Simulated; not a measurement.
## ZnP2O6 (C2/c): V_O (site 1), q = +1

Aim: the structure, spin and electronic states of V_O (site 1) in ZnP2O6 (C2/c) with charge +1. The model is a cell of 72 host atoms with 1 O taken out.

Main program and level: unnamed code; plane-wave PAW DFT, PBEsol; relaxation and single points of a defect supercell at fixed charge in a uniform background.

## Step 1: The structure

The cell holds 71 atoms: 8 Zn, 16 P and 47 O. Cell: a = 10.196 Å, b = 9.464 Å, c = 13.214 Å, α = 50.2°, β = 61.9°, γ = 84.4°. It derives from ZnP2O6 (space group C2/c). Nearest the centre at fractional (0.479, 0.676, 0.447): P13 at 1.51 Å, Zn6 at 2.04 Å, Zn3 at 2.22 Å, O50 at 2.54 Å, O61 at 2.55 Å, O29 at 2.59 Å, O67 at 2.75 Å, O69 at 2.81 Å. The cell carries charge +1.

Screening for the image-charge correction: ε∞ = (2.92, 3.00, 2.95), ε0 = principal values (6.01, 7.97, 7.97), from a response run on this crystal (DFPT, PBEsol) at that run's own cell.

The cell's shortest repeat is 9.5 Å.

The total moment is held at 1 μB.

## Step 2: Relaxation, PBEsol

Each atom starts 0.05 Å or so off its site in a random direction. Forces are taken at one point at (¼, ¼, ¼). The cell holds 1 electron fewer than the neutral one, with a uniform background that keeps it neutral on the whole. The electron count is odd, so at least one spin is unpaired; this run locks the moment at 1 μB.

Contents of qp1_M1.relax/input.yaml:

```yaml
crystal:
  lattice:
    - [-1.57311879, 8.88955154, 4.73855647]
    - [8.20324943, 0.0, 4.7203215]
    - [9.77636822, 8.88955154, -0.01823498]
  atoms:
    - { symbol: Zn, position: [0.18413438, 0.06586562, 0.43413438] }
    - { symbol: Zn, position: [0.18413438, 0.06586562, 0.93413438] }
    - { symbol: Zn, position: [0.68413438, 0.56586562, 0.43413438] }
    - { symbol: Zn, position: [0.68413438, 0.56586562, 0.93413438] }
    - { symbol: Zn, position: [0.31586562, 0.43413438, 0.06586562] }
    - { symbol: Zn, position: [0.31586562, 0.43413438, 0.56586562] }
    - { symbol: Zn, position: [0.81586562, 0.93413438, 0.06586562] }
    - { symbol: Zn, position: [0.81586562, 0.93413438, 0.56586562] }
    - { symbol: P, position: [0.21996012, 0.02428816, 0.1899619] }
    - { symbol: P, position: [0.21996012, 0.02428816, 0.6899619] }
    - { symbol: P, position: [0.71996012, 0.52428816, 0.1899619] }
    - { symbol: P, position: [0.71996012, 0.52428816, 0.6899619] }
    - { symbol: P, position: [0.4399619, 0.81578982, 0.46996012] }
    - { symbol: P, position: [0.4399619, 0.81578982, 0.96996012] }
    - { symbol: P, position: [0.9399619, 0.31578982, 0.46996012] }
    - { symbol: P, position: [0.9399619, 0.31578982, 0.96996012] }
    - { symbol: P, position: [0.28003988, 0.47571184, 0.3100381] }
    - { symbol: P, position: [0.28003988, 0.47571184, 0.8100381] }
    - { symbol: P, position: [0.78003988, 0.97571184, 0.3100381] }
    - { symbol: P, position: [0.78003988, 0.97571184, 0.8100381] }
    - { symbol: P, position: [0.0600381, 0.68421018, 0.03003988] }
    - { symbol: P, position: [0.0600381, 0.68421018, 0.53003988] }
    - { symbol: P, position: [0.5600381, 0.18421018, 0.03003988] }
    - { symbol: P, position: [0.5600381, 0.18421018, 0.53003988] }
    - { symbol: O, position: [0.14922367, 0.0433204, 0.10707653] }
    - { symbol: O, position: [0.14922367, 0.0433204, 0.60707653] }
    - { symbol: O, position: [0.64922367, 0.5433204, 0.10707653] }
    - { symbol: O, position: [0.64922367, 0.5433204, 0.60707653] }
    - { symbol: O, position: [0.35707653, 0.95037941, 0.39922367] }
    - { symbol: O, position: [0.35707653, 0.95037941, 0.89922367] }
    - { symbol: O, position: [0.85707653, 0.45037941, 0.39922367] }
    - { symbol: O, position: [0.85707653, 0.45037941, 0.89922367] }
    - { symbol: O, position: [0.35077633, 0.4566796, 0.39292347] }
    - { symbol: O, position: [0.35077633, 0.4566796, 0.89292347] }
    - { symbol: O, position: [0.85077633, 0.9566796, 0.39292347] }
    - { symbol: O, position: [0.85077633, 0.9566796, 0.89292347] }
    - { symbol: O, position: [0.14292347, 0.54962059, 0.10077633] }
    - { symbol: O, position: [0.14292347, 0.54962059, 0.60077633] }
    - { symbol: O, position: [0.64292347, 0.04962059, 0.10077633] }
    - { symbol: O, position: [0.64292347, 0.04962059, 0.60077633] }
    - { symbol: O, position: [0.19737734, 0.14712822, 0.22947684] }
    - { symbol: O, position: [0.19737734, 0.14712822, 0.72947684] }
    - { symbol: O, position: [0.69737734, 0.64712822, 0.22947684] }
    - { symbol: O, position: [0.69737734, 0.64712822, 0.72947684] }
    - { symbol: O, position: [0.47947684, 0.6760176, 0.44737734] }
    - { symbol: O, position: [0.47947684, 0.6760176, 0.94737734] }
    - { symbol: O, position: [0.97947684, 0.1760176, 0.44737734] }
    - { symbol: O, position: [0.97947684, 0.1760176, 0.94737734] }
    - { symbol: O, position: [0.09663666, 0.44198595, 0.40989306] }
    - { symbol: O, position: [0.09663666, 0.44198595, 0.90989306] }
    - { symbol: O, position: [0.59663666, 0.94198595, 0.40989306] }
    - { symbol: O, position: [0.59663666, 0.94198595, 0.90989306] }
    - { symbol: O, position: [0.15989306, 0.80148433, 0.34663666] }
    - { symbol: O, position: [0.15989306, 0.80148433, 0.84663666] }
    - { symbol: O, position: [0.65989306, 0.30148433, 0.34663666] }
    - { symbol: O, position: [0.65989306, 0.30148433, 0.84663666] }
    - { symbol: O, position: [0.40336334, 0.05801405, 0.09010694] }
    - { symbol: O, position: [0.40336334, 0.05801405, 0.59010694] }
    - { symbol: O, position: [0.90336334, 0.55801405, 0.09010694] }
    - { symbol: O, position: [0.90336334, 0.55801405, 0.59010694] }
    - { symbol: O, position: [0.34010694, 0.69851567, 0.15336334] }
    - { symbol: O, position: [0.34010694, 0.69851567, 0.65336334] }
    - { symbol: O, position: [0.84010694, 0.19851567, 0.15336334] }
    - { symbol: O, position: [0.84010694, 0.19851567, 0.65336334] }
    - { symbol: O, position: [0.02052316, 0.8239824, 0.05262266] }
    - { symbol: O, position: [0.02052316, 0.8239824, 0.55262266] }
    - { symbol: O, position: [0.52052316, 0.3239824, 0.05262266] }
    - { symbol: O, position: [0.52052316, 0.3239824, 0.55262266] }
    - { symbol: O, position: [0.30262266, 0.35287178, 0.27052316] }
    - { symbol: O, position: [0.30262266, 0.35287178, 0.77052316] }
    - { symbol: O, position: [0.80262266, 0.85287178, 0.27052316] }
    - { symbol: O, position: [0.80262266, 0.85287178, 0.77052316] }
  supercell: [1, 1, 1]
  defects: [{ vacancy: 44 }]
total_charge: 1
basis:
  ecutwfc: 420
  xc_grid: 2
hamiltonian:
  xc: pbesol
kpoints:
  mp_grid: { grid: [1, 1, 1], shift: [0.25, 0.25, 0.25] }
magnetization:
  spin_polarized: true
  initial_magnetization: 1
  spin_locking: { lock_magnetization: hard }
scf:
  occupations: { method: fixed }
  max_iter: 100
output:
  forces: true
  charged_corrections:
    epsilon: [2.92, 3.0, 2.95]
    static_epsilon: [[6.07, 0.0, -0.33], [0.0, 7.97, 0.0], [-0.33, 0.0, 7.91]]
relax:
  f_tol: 0.02
  max_steps: 80
  random_displacement: { amplitude: 0.05, seed: 1270 }
checkpoint:
  write: "../qp1_M1.relax.run"
  compress: false
  write_wavefunctions: true
  write_every: 100000
```

Run with:

```console
dft run input.yaml --threads 4 --pin off --max-ram 7536MiB --backend cpu --events-out ev --progress --plain --runs-dir out
```

Numbers of over 12 decimals in the logs are rounded to 6 here.

Log:

```text
[... repeated set-up lines and file paths are left out, and long positions are rounded to six places ...]
Engine: dft, aarch64-unknown-linux-gnu
Pseudopotentials: kind: paw
Pseudopotential: Zn, paw, valence charge 12, recommended cutoff 420 eV (normal), Zn.paw
Pseudopotential: P, paw, valence charge 5, recommended cutoff 420 eV (normal), P.paw
Pseudopotential: O, paw, valence charge 6, recommended cutoff 420 eV (normal), O.paw
Functional definition: PBEsol
  exchange = pbesol_x
  correlation = pbesol_c
Crystal: 71 atoms, lattice volume = 823.122 Å³
Basis set: ecut = 420 eV, 16069 PW (Γ), exchange–correlation on 144×128×180 points (8 copies of the dense FFT grid, shifted against one another)
Bands: 300, of which v1, the nominal top of the filled ones, is band 229 counted from 1 (228 counted from 0)
Symmetry: 1 space group operations
k-points: 1
Non-local potential: Zn, projectors of the file, l = 0: 2, l = 1: 2, l = 2: 3, l = 3: 1
Non-local potential: P, projectors of the file, l = 0: 2, l = 1: 2, l = 2: 2
Non-local potential: O, projectors of the file, l = 0: 2, l = 1: 2, l = 2: 1
PAW form: soft (Blöchl's): semilocal exchange-correlation on the pseudo side does not see the compensation charge
PAW frozen core: Zn, regenerated for the run's functional, and the local potential with it (the file was generated under x = pbe(κ = 0.804, μ = 0.219515), c = pbe(β = 0.066725))
PAW frozen core: P, regenerated for the run's functional, and the local potential with it (the file was generated under x = pbe(κ = 0.804, μ = 0.219515), c = pbe(β = 0.066725))
PAW frozen core: O, regenerated for the run's functional, and the local potential with it (the file was generated under x = pbe(κ = 0.804, μ = 0.219515), c = pbe(β = 0.066725))
PAW one-centre angular grid: Zn, 590 points (default); XC on 64 Gauss nodes
PAW one-centre angular grid: P, 110 points (default); XC on 64 Gauss nodes
PAW one-centre angular grid: O, 110 points (default); XC on 64 Gauss nodes
Initial density: superposition of atomic densities (chi_scale 0.1, normalization cell, long waves kept (reshape's long-wave potential 0.63 eV rms))
Starting moments: Σ|m| = 1 μB on 71 of 71 sites
Initial wavefunctions: pseudopotential atomic-orbital guess
Functional: x = pbesol(κ = 0.804, μ = 0.123457), c = pbesol(β = 0.046)
SCF iter   1: F=—  HF=-64519.555401 eV  |F-HF|=—  |Δ(HF+E_count)|=         —  Δρ=6.55e-2 (↑6.40e-2 ↓6.55e-2)  dr2=1.32e2  dr2_m=1.64e-1  M=1.000 μB ∫|m|=1.044 μB  β_m=0.30  ethr=3.10e-3  ⟨swp⟩=5.0  Hψ=2066  notcnv=0  defer=136
preconditioner: auto → Resta (q_TF=auto, 2.473 Å⁻¹)  ε∞=3.5  [insulator: Δε(μ)=0.832 eV  Ē_g=17.364 eV  n_scr=192 (ndim 8)  ℏωp=27.7 eV  f_vac=0.063  ε∞_Penn≈3.5]
spin=Collinear: Resta preconditioning applied to the charge; magnetization (m = ρ↑ − ρ↓) channel mixes plain (no charge-response kernel on spin).
SCF iter   2: F=—  HF=-64489.003249 eV  |F-HF|=—  |Δ(HF+E_count)|=    3.06e1  Δρ=3.52e-2 (↑3.45e-2 ↓3.52e-2)  dr2=4.04e1  dr2_m=9.66e-2  M=1.000 μB ∫|m|=1.035 μB  β_m=0.44  ethr=3.10e-3  ⟨swp⟩=3.0  Hψ=1064  notcnv=0  defer=139
SCF iter   3: F=—  HF=-64476.779822 eV  |F-HF|=—  |Δ(HF+E_count)|=    1.22e1  Δρ=1.22e-2 (↑1.22e-2 ↓1.22e-2)  dr2=3.94e0  dr2_m=1.81e-2  M=1.000 μB ∫|m|=1.135 μB  β_m=0.59  ethr=3.10e-3  ⟨swp⟩=3.5  Hψ=966  notcnv=0  defer=138
SCF iter   4: F=—  HF=-64475.615154 eV  |F-HF|=—  |Δ(HF+E_count)|=    1.16e0  Δρ=3.36e-3 (↑3.02e-3 ↓3.36e-3)  dr2=2.59e-1  dr2_m=2.44e-3  M=1.000 μB ∫|m|=1.056 μB  β_m=0.72  ethr=8.61e-4  ⟨swp⟩=3.0  Hψ=883  notcnv=0  defer=139
SCF iter   5: F=—  HF=-64475.681799 eV  |F-HF|=—  |Δ(HF+E_count)|=   6.66e-2  Δρ=1.73e-3 (↑1.55e-3 ↓1.73e-3)  dr2=7.14e-2  dr2_m=2.44e-4  M=1.000 μB ∫|m|=1.056 μB  β_m=0.70  ethr=5.66e-5  ⟨swp⟩=3.0  Hψ=983  notcnv=0  defer=139
SCF iter   6: F=—  HF=-64475.672754 eV  |F-HF|=—  |Δ(HF+E_count)|=   9.04e-3  Δρ=6.03e-4 (↑5.44e-4 ↓6.03e-4)  dr2=8.89e-3  dr2_m=4.91e-5  M=1.000 μB ∫|m|=1.056 μB  β_m=0.72  ethr=1.56e-5  ⟨swp⟩=3.0  Hψ=1032  notcnv=0  defer=139
SCF iter   7: F=—  HF=-64475.674299 eV  |F-HF|=—  |Δ(HF+E_count)|=   1.54e-3  Δρ=2.47e-4 (↑2.37e-4 ↓2.47e-4)  dr2=1.65e-3  dr2_m=6.32e-6  M=1.000 μB ∫|m|=1.054 μB  β_m=0.74  ethr=1.95e-6  ⟨swp⟩=2.5  Hψ=943  notcnv=0  defer=139
SCF iter   8: F=—  HF=-64475.675283 eV  |F-HF|=—  |Δ(HF+E_count)|=   9.84e-4  Δρ=1.15e-4 (↑1.15e-4 ↓1.15e-4)  dr2=4.40e-4  dr2_m=7.98e-7  M=1.000 μB ∫|m|=1.052 μB  β_m=0.76  ethr=3.61e-7  ⟨swp⟩=2.0  Hψ=926  notcnv=0  defer=139
SCF iter   9: F=—  HF=-64475.675625 eV  |F-HF|=—  |Δ(HF+E_count)|=   3.42e-4  Δρ=5.55e-5 (↑5.01e-5 ↓5.55e-5)  dr2=7.91e-5  dr2_m=2.91e-7  M=1.000 μB ∫|m|=1.052 μB  β_m=0.69  ethr=9.63e-8  ⟨swp⟩=3.0  Hψ=996  notcnv=0  defer=139
SCF iter  10: F=—  HF=-64475.675658 eV  |F-HF|=—  |Δ(HF+E_count)|=   3.23e-5  Δρ=2.41e-5 (↑1.87e-5 ↓2.41e-5)  dr2=1.34e-5  dr2_m=1.70e-7  M=1.000 μB ∫|m|=1.052 μB  β_m=0.67  ethr=1.73e-8  ⟨swp⟩=3.0  Hψ=1026  notcnv=0  defer=139
SCF iter  11: F=-64475.675672 eV  HF=-64475.675669 eV  |F-HF|=3.93e-6  |Δ(HF+E_count)|=   1.09e-5  Δρ=9.21e-6 (↑9.21e-6 ↓8.24e-6)  dr2=2.57e-6  dr2_m=2.98e-8  M=1.000 μB ∫|m|=1.052 μB  ethr=2.19e-9  ⟨swp⟩=4.0  Hψ=1825  notcnv=0
SCF 1 converged in 11 iterations: F = -64475.675672 eV  dr2 = 2.57e-6
  greatest PAW one-centre occupation: 0.993 electrons in one spin orbital (limit 2), on the Zn atom at site 2 (counted from 0), in its partial waves of l = 2
relax step   1: F+E_penalty+E_count = -64475.67567244 eV  Δ(F+E_penalty+E_count) = +0.000e0 eV  max|allowed force component| = 4.939e0 eV/Å  Δτ_max = 0.0000 Å  (11 SCF iters, dr2 threshold 1.00e-5 eV, accepted)
[... the SCF cycles and remarks between the steps are left out from here to the last step ...]
relax step   2: F+E_penalty+E_count = -64477.49008989 eV  Δ(F+E_penalty+E_count) = -1.814e0 eV  max|allowed force component| = 2.885e0 eV/Å  Δτ_max = 0.0786 Å  (7 SCF iters, dr2 threshold 1.00e-4 eV, accepted)
relax step   3: F+E_penalty+E_count = -64478.65411496 eV  Δ(F+E_penalty+E_count) = -1.164e0 eV  max|allowed force component| = 1.324e0 eV/Å  Δτ_max = 0.2000 Å  (8 SCF iters, dr2 threshold 1.00e-4 eV, accepted)
relax step   4: F+E_penalty+E_count = -64478.66290766 eV  Δ(F+E_penalty+E_count) = -8.793e-3 eV  max|allowed force component| = 1.530e0 eV/Å  Δτ_max = 0.2000 Å  (7 SCF iters, dr2 threshold 1.00e-4 eV, accepted)
relax step   5: F+E_penalty+E_count = -64478.69708329 eV  Δ(F+E_penalty+E_count) = -3.418e-2 eV  max|allowed force component| = 8.003e-1 eV/Å  Δτ_max = 0.1915 Å  (7 SCF iters, dr2 threshold 1.00e-4 eV, accepted)
relax step   6: F+E_penalty+E_count = -64478.78930888 eV  Δ(F+E_penalty+E_count) = -9.223e-2 eV  max|allowed force component| = 2.948e-1 eV/Å  Δτ_max = 0.1396 Å  (7 SCF iters, dr2 threshold 1.00e-4 eV, accepted)
relax step   7: F+E_penalty+E_count = -64478.82669658 eV  Δ(F+E_penalty+E_count) = -3.739e-2 eV  max|allowed force component| = 5.255e-2 eV/Å  Δτ_max = 0.0346 Å  (6 SCF iters, dr2 threshold 1.18e-5 eV, accepted)
SCF iter   1: F=—  HF=-64478.832313 eV  |F-HF|=—  |Δ(HF+E_count)|=         —  Δρ=8.37e-4 (↑8.14e-4 ↓8.37e-4)  dr2=9.75e-3  dr2_m=4.61e-5  M=1.000 μB ∫|m|=1.042 μB  β_m=0.30  ethr=1.80e-5  ⟨swp⟩=5.5  Hψ=1210  notcnv=0  defer=139
SCF iter   2: F=—  HF=-64478.830140 eV  |F-HF|=—  |Δ(HF+E_count)|=   2.17e-3  Δρ=5.73e-4 (↑5.57e-4 ↓5.73e-4)  dr2=4.53e-3  dr2_m=2.44e-5  M=1.000 μB ∫|m|=1.042 μB  β_m=0.61  ethr=2.13e-6  ⟨swp⟩=2.0  Hψ=666  notcnv=0  defer=139
SCF iter   3: F=—  HF=-64478.828388 eV  |F-HF|=—  |Δ(HF+E_count)|=   1.75e-3  Δρ=6.87e-5 (↑6.86e-5 ↓6.87e-5)  dr2=8.16e-5  dr2_m=4.36e-7  M=1.000 μB ∫|m|=1.041 μB  β_m=0.65  ethr=9.90e-7  ⟨swp⟩=3.0  Hψ=804  notcnv=0  defer=138
SCF iter   4: F=—  HF=-64478.828415 eV  |F-HF|=—  |Δ(HF+E_count)|=   2.67e-5  Δρ=3.10e-5 (↑3.07e-5 ↓3.10e-5)  dr2=2.11e-5  dr2_m=1.05e-7  M=1.000 μB ∫|m|=1.041 μB  β_m=0.67  ethr=1.79e-8  ⟨swp⟩=3.5  Hψ=1229  notcnv=0  defer=138
SCF iter   5: F=—  HF=-64478.828415 eV  |F-HF|=—  |Δ(HF+E_count)|=   1.35e-7  Δρ=9.20e-6 (↑9.20e-6 ↓9.03e-6)  dr2=2.55e-6  dr2_m=5.49e-9  M=1.000 μB ∫|m|=1.041 μB  β_m=0.63  ethr=4.61e-9  ⟨swp⟩=2.0  Hψ=831  notcnv=0  defer=138
SCF iter   6: F=—  HF=-64478.828415 eV  |F-HF|=—  |Δ(HF+E_count)|=   3.62e-7  Δρ=4.25e-6 (↑4.08e-6 ↓4.25e-6)  dr2=6.10e-7  dr2_m=2.09e-9  M=1.000 μB ∫|m|=1.041 μB  β_m=0.69  ethr=5.58e-10  ⟨swp⟩=2.5  Hψ=845  notcnv=0  defer=138
SCF iter   7: F=—  HF=-64478.828415 eV  |F-HF|=—  |Δ(HF+E_count)|=   1.13e-7  Δρ=2.02e-6 (↑1.91e-6 ↓2.02e-6)  dr2=1.43e-7  dr2_m=3.72e-10  M=1.000 μB ∫|m|=1.041 μB  β_m=0.71  ethr=1.34e-10  ⟨swp⟩=3.0  Hψ=824  notcnv=0  defer=138
SCF iter   8: F=-64478.828415 eV  HF=-64478.828415 eV  |F-HF|=7.64e-10  |Δ(HF+E_count)|=   6.48e-8  Δρ=8.32e-7 (↑8.32e-7 ↓8.32e-7)  dr2=2.01e-8  dr2_m=2.76e-11  M=1.000 μB ∫|m|=1.041 μB  ethr=2.19e-11  ⟨swp⟩=4.0  Hψ=1648  notcnv=0
SCF 8 converged in 8 iterations: F = -64478.828415 eV  dr2 = 2.01e-8
relax step   8: F+E_penalty+E_count = -64478.82841484 eV  Δ(F+E_penalty+E_count) = -1.718e-3 eV  max|allowed force component| = 1.833e-2 eV/Å  Δτ_max = 0.0167 Å  (8 SCF iters, accepted)
NSCF: frozen V_eff on 1 k-points
the band table was solved once a step of the walk had ended and its energy, with any forces and stress, was formed, with the checks that follow a solve (2886 applications of the Hamiltonian). They found nothing against the state; [...]
SCF converged after 8 iterations
Stability checked in part: among states of this total moment the steps that led to this state did not find it unstable. No probe was made; neither looks for a lower state of another moment (fixed_total_moment; see scf.lower_state_search)
Magnetization: 1.0000 μB (229.0000 up, 228.0000 down)
Absolute magnetization: 1.0489 μB (∫|ρ↑−ρ↓|, with the PAW one-centre terms)
Spin contamination: 0.0017 ħ² per cell (⟨S²⟩ above its minimum at these occupations)
Per-site moments (μB) at R_I (Å): [(0.013130, 0.830472), (2.753866524671651e-5, 0.817598), (0.0019822, 0.789889), [... 68 left out ...]
Free energy (F): -64478.828415 eV
Harris-Foulkes:  -64478.828415 eV  (|F-HF|=7.64e-10)
Internal energy: -64478.828415 eV  (E = F + TS)
E sigma→0 (E₀):  -64478.828415 eV
Fermi energy:    4.569423 (↑ 4.569423, ↓ 4.230555) eV
--- Per-component energies (eV) ---
  E_band       = -1178.090175
  E_kinetic    = 10598.187690
  E_local      = -38187.975151  (includes V_loc(G=0)·N_el)
  E_nonlocal   = 7755.506311
  E_hartree    = 14774.733988
  E_xc         = -5489.268593
  E_vxc        = -5790.634511  (∫ρ·V_xc dr)
  E_paw        = -30438.382221  (= ΣΔE_a)
  E_vpaw       = -5102.758683  (= ΣTr[D̂ρ^β])
  E_aug_tail   = 0.114433  (compensation charges beyond the density's cutoff)
  E_ewald      = -23500.519780
  E_core_change = 8.774908  (= ΣΔE_core)
  E_smearing   = -0.000000  (= −TS)
  E_closure    = -0.000000  (closes the sum)
  E_deformation_potential = 12.681228  (in the stress; not in F)
  Σ components = -64478.828415   (vs F -64478.828415, Δ=0.00e0)
--- Forces (eV/Å), atoms counted from 1 ---
  atom   1  Zn     0.00943791    -0.01290752     0.00148349
  atom   2  Zn    -0.00379231     0.01030654    -0.01251667
  atom   3  Zn     0.00667374    -0.00526222    -0.00666660
  [... 2 atoms left out ...]
  atom   6  Zn     0.01240834     0.00240499     0.00817372
  [... 6 atoms left out ...]
  atom  13  P     -0.01712502     0.01543896     0.00754092
  [... 15 atoms left out ...]
  atom  29  O     -0.00287678     0.00248297     0.00037201
  [... 13 atoms left out ...]
  atom  43  O      0.00534758     0.01122106    -0.00299907
  [... 6 atoms left out ...]
  atom  50  O      0.00144923    -0.00262961    -0.00041941
  [... 10 atoms left out ...]
  atom  61  O     -0.00055166     0.00269319    -0.00562930
  [... 5 atoms left out ...]
  atom  67  O     -0.00095744     0.00822191    -0.00153798
  [... 1 atom left out ...]
  atom  69  O      0.00488993     0.00398477     0.00320786
  atom  70  O     -0.00187903    -0.00258307     0.00037753
  [... 1 atom left out ...]
  max |Σ_I F_I| component: 5.06e-5 eV/Å
--- Charged-cell corrections in eV (Makov–Payne, q = +1.000 e, ε = [[6.070, 0.000, -0.330], [0.000, 7.970, 0.000], [-0.330, 0.000, 7.910]]) ---
  F (periodic)     = -64478.828415  (uncorrected; the corrections below are reported, never added to it)
  E_corr1          = +0.301573  (monopole, q²α_M/2ε̄L, of the cell on which ε is isotropic)
  F Makov-Payne    = -64478.526841  (F + E_corr1; no measured alignment; for a localised charge, not one spread in a band: unchecked)
  no potential alignment in this run, which stands beside a crystal: run the host's input off dft write-host-input, and read the two finished runs by dft place-levels (neither reads a slab, a wire or a sheet, whose cell leaves a vacuum)
--- Band table (eV) ---
  k-point 0 ↑: bands = ["-17.4472", "-17.3190", "-17.2522", "-17.1849", [... 292 left out ...] "15.2352", "15.2886", "15.3059", "15.3990"]
  k-point 0 ↓: bands = ["-17.3985", "-17.3079", "-17.2477", "-17.1804", [... 292 left out ...] "15.2511", "15.3032", "15.3171", "15.4122"]
--- Relaxed structure (8 steps of the walk, 8 accepted, 0 SCFs on fresh bases) ---
  F+E_penalty+E_count = -64478.82841484 eV   max|allowed force component| = 1.833e-2 eV/Å
  atoms:
    - { symbol: Zn, position: [0.176787, 0.072634, 0.432088] }
    - { symbol: Zn, position: [0.181138, 0.061519, 0.936596] }
    - { symbol: Zn, position: [0.702339, 0.557609, 0.432274] }
    [... 2 atoms left out ...]
    - { symbol: Zn, position: [0.299624, 0.411656, 0.578370] }
    [... 6 atoms left out ...]
    - { symbol: P, position: [0.436645, 0.832310, 0.469698] }
    [... 15 atoms left out ...]
    - { symbol: O, position: [0.360311, 0.970011, 0.390762] }
    [... 13 atoms left out ...]
    - { symbol: O, position: [0.694732, 0.647196, 0.232817] }
    [... 6 atoms left out ...]
    - { symbol: O, position: [0.594685, 0.945325, 0.417599] }
    [... 10 atoms left out ...]
    - { symbol: O, position: [0.332578, 0.703859, 0.653864] }
    [... 5 atoms left out ...]
    - { symbol: O, position: [0.517373, 0.334728, 0.549648] }
    [... 1 atom left out ...]
    - { symbol: O, position: [0.303530, 0.364029, 0.758299] }
    - { symbol: O, position: [0.784902, 0.846571, 0.279899] }
    [... 1 atom left out ...]
```

It took 2.7 min on 4 threads of Arm Neoverse V2, shared host; peak memory 2.8 GiB; 11 min of CPU time.

[end of part 1 of 2]

[Logs are printed without paths, hosts, clocks, repeated set-up lines and the standing remarks that a program may print on its own settings, such as how far it seeks lower states.]

[Hosts, paths, dates, database ids (printed as entryN), source tags and the programs' standing remarks are cut or masked in the printed files.]

[A defect's name tells the site on which it was built; relaxed atoms can leave that site.]

[For some hosts the program warned that the k-mesh of the response run may be too coarse for force constants and the static dielectric constant; such warnings are not shown here.]
